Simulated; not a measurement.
# Calculated records

**Glassy NaFeSi2O6 (180 atoms): geometry optimisation**

The cell holds 180 atoms: 18 Fe, 18 Na, 108 O and 36 Si. Cell: a = 13.572 Å, b = 13.572 Å, c = 13.572 Å, α = 90.0°, β = 90.0°, γ = 90.0°. 180 atoms (18 Fe, 18 Na, 108 O, 36 Si) placed at random at 2.76 g/cm^3, melted at 4500 K for 20 ps at fixed volume with the Morse and Coulomb pair potential with partial charges (Pedone, Malavasi, Menziani, Cormack and Segre, J. Phys. Chem. B 110, 11780 (2006)). Quenched from 4500 K to 300 K at 20 K/ps and fixed volume, held 5 ps. The density is a measured one.; then relaxed.

- method: Kohn-Sham DFT, PBE, PAW (set soft_2), plane waves
- program: unnamed code
- settings of one run: cutoff 420 eV, 1×1×1 k-mesh, Fermi-Dirac occupations, smearing width 0.025 eV, collinear spin, threads 8, repeats 1×1×1, starting moments on Fe, summing to -30 μB
- cost: 3 runs, 53 min in all on 8 threads of Arm Neoverse V2, shared host (the runs of this entry)
- notes: The run is spin-polarised, with a total moment of -26.01 μB a cell (absolute 82.37). One k-point samples the zone, so gaps and level spacings can miss the band edges. The program’s warnings: xc potential rough in thin density. 2 levels are partly filled, by over 2 % (at Γ alone): no clear gap opens at this level. Levels of broken or missing bonds inside a gap of the host would look the same. Without a Hubbard term or exact exchange, open shells on Fe are likely too delocalised. The Brillouin zone is sampled at Γ only, in a cell whose shortest periodic width is 14 Å, which is coarse for a cell with partly filled levels.
- energy change in the relaxation: -84.7 meV/atom
- r.m.s. displacement: 0.349 Å
- largest displacement: 0.992 Å
- free energy per atom: -1065.0007 eV/atom
- pressure: -0.7715 GPa
- r.m.s. force component: 0.01136 eV/Å
- wall time of the 3 DFT runs: 53 min

Relaxation lowers the energy by 84.7 meV/atom and moves atoms by 0.35 Å r.m.s.; the r.m.s. force component goes from 1.1 to 0.011 eV/Å. By the final cutoffs 14 of 315 bonded pairs parted and 15 joined. From the first step to the last the energy fell by 15.246 eV, and the largest move was 0.99 Å (O131, with 1 other atom within 2 % of it).

[Hosts, paths, dates, database ids (printed as entryN), source tags and the programs' standing remarks are cut or masked in the printed files.]
